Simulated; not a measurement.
# Pressure shift of the T2g Raman line of diamond from LDA frequencies

## Problem

Diamond has one first-order Raman line. It belongs to the triply degenerate T2g mode, in which the two atoms of the primitive cell move against each other. Compression stiffens the bonds and raises the line, so its position can serve as a pressure gauge in a compressed crystal or as a sign of residual stress in a diamond part. Such a gauge needs a slope near rest and a known range over which that slope may be used.

The frequencies and pressures below were computed in the local density approximation (LDA), with plane waves and PAW and with linear response at the zone centre. The starting structure came from the Crystallography Open Database and was relaxed at the same level. Frequencies are given as wavenumbers.

| quantity | symbol | value | unit | origin |
| --- | --- | --- | --- | --- |
| volume ratio of the withheld run | $V^*/V_0$ | 0.92 | – | imposed in the run |
| its pressure | $P^*$ | 45.32 | GPa | computed [1] |
| shift read from a spectrum | $\Delta\omega$ | −2 | cm⁻¹ | chosen condition |

[1] Computed: unnamed code, plane waves and PAW, LDA, linear response at the zone centre, on cells relaxed at the same level.

Frequency and pressure near rest (shape and atoms relaxed at each volume) (computed: unnamed code, plane waves and PAW, LDA, linear response at the zone centre, on cells relaxed at the same level):

| V/V₀ | ln(V/V₀) | P (GPa) | ω (cm⁻¹) | ln ω |
| --- | --- | --- | --- | --- |
| 0.98 | −0.02020 | 9.791 | 1349.96 | 7.20783 |
| 1.00 | 0.00000 | −0.009 | 1322.60 | 7.18735 |
| 1.02 | 0.01980 | −8.932 | 1296.23 | 7.16722 |

1. Find the mode Grüneisen parameter, the bulk modulus and the line shift for each GPa near rest.
2. What mean pressure does the small shift $\Delta\omega$ stand for?
3. Predict the frequency at the volume ratio $V^*/V_0$, first with a constant Grüneisen parameter and then with its drift.
4. Predict the same frequency from the pressure $P^*$ with the slope of part 1, and explain any difference.

## Solution

### Slope near rest

The mode Grüneisen parameter and the bulk modulus are both logarithmic derivatives with respect to volume:

$$\gamma=-\frac{\mathrm d\ln\omega}{\mathrm d\ln V},\qquad B=-\frac{\mathrm dP}{\mathrm d\ln V}.$$

Dividing one by the other removes the volume:

$$\frac{\mathrm d\omega}{\mathrm dP}=\frac{\gamma\,\omega}{B}.$$

This is exact for hydrostatic compression. The approximation enters when the derivatives are replaced by central differences between the outer rows of the table:

$$\gamma=-\frac{7.16722-7.20783}{0.01980-(-0.02020)}=1.015,$$

$$B_0=-\frac{-8.932-9.791}{0.01980-(-0.02020)}\ \text{GPa}=468.1\ \text{GPa}.$$

The slope at rest is therefore

$$\frac{\mathrm d\omega}{\mathrm dP}=\frac{1.015\times1322.60\ \text{cm}^{-1}}{468.1\ \text{GPa}}=2.87\ \text{cm}^{-1}/\text{GPa}.$$

### Pressure behind a small shift

For a shift of $-2$ cm⁻¹ the slope may be taken as constant:

$$P=\frac{\Delta\omega}{\mathrm d\omega/\mathrm dP}=\frac{-2\ \text{cm}^{-1}}{2.87\ \text{cm}^{-1}/\text{GPa}}=-0.697\ \text{GPa}.$$

The negative sign means tension, of about 0.7 GPa. This reading holds for hydrostatic stress. In a film or under a contact, shear stress splits the triplet, and a spectrum that shows only one of its components cannot be read with this slope. Heating by the laser also lowers the line and can pass for tension.

### Frequency at the strong compression

If $\gamma$ is constant, its definition integrates to a power law:

$$\omega^*_{(1)}=\omega_0\left(\frac{V^*}{V_0}\right)^{-\gamma}=1322.60\times0.92^{-1.015}\ \text{cm}^{-1}=1439\ \text{cm}^{-1}.$$

The shift from rest is $1439-1322.60=116$ cm⁻¹.

The drift of $\gamma$ follows from one-sided differences on the compressed and expanded sides:

$$\gamma_-=-\frac{7.18735-7.20783}{0-(-0.02020)}=1.014,\qquad
\gamma_+=-\frac{7.16722-7.18735}{0.01980-0}=1.017.$$

These values belong to the midpoints of their intervals, which lie half the full span apart:

$$\gamma'=\frac{\mathrm d\gamma}{\mathrm d\ln V}=\frac{1.017-1.014}{(0.01980+0.02020)/2}=0.15.$$

With $L=\ln(V^*/V_0)=-0.08338$, expansion of $\ln\omega$ to second order gives

$$\ln\omega^*_{(2)}=\ln\omega_0-\gamma L-\tfrac12\gamma'L^2,$$

$$\omega^*_{(2)}=1322.60\,\exp\!\left[1.015\times0.08338-\tfrac12\times0.15\times0.006952\right]\text{cm}^{-1}=1439\ \text{cm}^{-1}.$$

In whole wavenumbers the shift is again 116 cm⁻¹, but the two estimates are not equal. The quadratic term lowers $\ln\omega$ by $5.214\times10^{-4}$, and so the frequency by about 0.15 × 0.006952 × 1439 / 2 = 0.75 cm⁻¹. Both frequencies happen to round to 1439 cm⁻¹. The shift given for constant $\gamma$ was taken from the rounded frequency and is therefore slightly too small.

### The linear gauge and the stiffening crystal

Carrying the slope at rest up to $P^*$ gives

$$\omega^*_{(3)}=1322.60\ \text{cm}^{-1}+2.87\times45.32\ \text{cm}^{-1}=1453\ \text{cm}^{-1},$$

a shift of 130 cm⁻¹. This is 14 cm⁻¹ more than the estimate with the drift gives; the excess over the power law with constant $\gamma$ is slightly smaller.

The cause can be read from the data. The mean stiffness between rest and the strong compression is $\bar B=P^*/|L|$. Set against the stiffness at rest, it gives

$$\frac{\bar B}{B_0}=\frac{P^*}{|L|\,B_0}=\frac{45.32\ \text{GPa}}{0.08338\times468.1\ \text{GPa}},$$

so $\bar B$ is about 16 per cent above $B_0$. The linear gauge thus assumes a logarithmic compression about 16 per cent too large. It also replaces the exponential growth of $\omega$ by a straight line, which makes the shift about 4 per cent too small. Together the two effects account for nearly all of the excess of about 12 per cent. The small remainder comes mainly from the drift of $\gamma$, which the linear gauge also leaves out and which lowers the true shift a little.

Read in the other direction, a shift of 116 cm⁻¹ would be taken for about 40 GPa, although the pressure is 45.32 GPa.

The first row of the table shows how far the slope at rest can be trusted. At 9.791 GPa the computed line has moved by about 27 cm⁻¹, while the slope gives about 28 cm⁻¹. Up to about 10 GPa of compression the linear gauge is therefore good to about 3 per cent of the shift.

### Comparison

| quantity | estimate | reference | unit | estimate less reference |
| --- | --- | --- | --- | --- |
| frequency at V/V₀ = 0.92, constant γ | 1439 | 1439 (a) | cm⁻¹ | 0 (+0.0 %) |
| frequency at V/V₀ = 0.92, γ with its drift | 1439 | 1439 (a) | cm⁻¹ | 0 (+0.0 %) |
| frequency at V/V₀ = 0.92, linear in pressure | 1453 | 1439 (a) | cm⁻¹ | +14 (+1.0 %) |
| shift from rest, constant γ | 116 | 116 (a) | cm⁻¹ | 0 (+0.0 %) |
| frequency at rest, against measurement (context) | 1322.60 | 1332 (b) | cm⁻¹ | −9.4 (−0.7 %) |

(a) Full calculation of the withheld run, as in [1].

(b) Measured: "Recoil Implantation Using Gas-Phase Precursor Molecules" (2021, arXiv:2102.05153); 300 K; Raman line in photoluminescence spectrum, 532 nm excitation; electronic-grade diamond, ion irradiated and annealed; Known diamond Raman value quoted to assign a line seen at 573 nm in a photoluminescence spectrum of ion-irradiated diamond.

The first four references come from an LDA run that was not used to find $\gamma$ or $B_0$. They test the extrapolation, not LDA itself. For constant $\gamma$ the zeros in the table are a result of rounding to whole wavenumbers. Before rounding, the run lies below that estimate and much nearer to the one with the drift. It therefore supports the drift, although $\gamma'$ itself is known only roughly, as it rests on the small difference between two nearly equal values. Leaving the drift out costs less than 1 per cent of the shift, which is little beside the error of the linear gauge. The linear gauge misses by only 1.0 per cent of the frequency, but the error that matters to a gauge is the 12 per cent of the shift. Holding the diamond structure fixed is no serious restriction, since diamond is not expected to give way to a denser phase at this pressure.

The measured 1332 cm⁻¹ is a known value quoted to assign a line in a photoluminescence spectrum, not a precise determination from that spectrum. The computed line at rest lies 9.4 cm⁻¹ below it. The calculation is harmonic and uses the static volume. Zero-point expansion and anharmonic softening would be expected to lower the computed line further, so their absence does not explain the deficit. The likelier source is the functional, perhaps with a part from the PAW set.

On the gauge, this offset would amount to about 3 GPa. A measured line must therefore be compared with a measured unstressed line, not with the computed $\omega_0$.

### What limits the accuracy

For the small shift, the limit is the reading of the spectrum. The pressure is proportional to $\Delta\omega$, and an error of 1 cm⁻¹ changes it by about 0.35 GPa, half the result.

For larger shifts that are still in the linear range, the computed slope matters more. The inferred pressure scales as $B_0/\gamma$. The functional may put either of them slightly wrong: at a given $\gamma$, a $B_0$ that is 5 per cent too high makes the inferred pressure 5 per cent too high. The close agreement of the power law does not remove this doubt, because both sides of that test share the same functional.

Measured cost of this study's runs, whether or not they are used above (LDA, C, 2 atoms, cutoff 420 eV), all on 4 threads of AMD EPYC 7B13 (Zen 3), shared host:

| run | k-mesh | runs | wall time |
| --- | --- | --- | --- |
| cell relaxation | 10×10×10 | 1 | 0.67 s |
| cell relaxation | 12×12×12 | 2 | 0.48 to 0.58 s each |
| DFPT phonons and Raman tensors | 12×12×12 | 1 | 21 s |
| SCF | 12×12×12 | 9 | 0.25 to 0.27 s each |
| DFPT phonons | 12×12×12 | 9 | 4.7 to 5.1 s each |
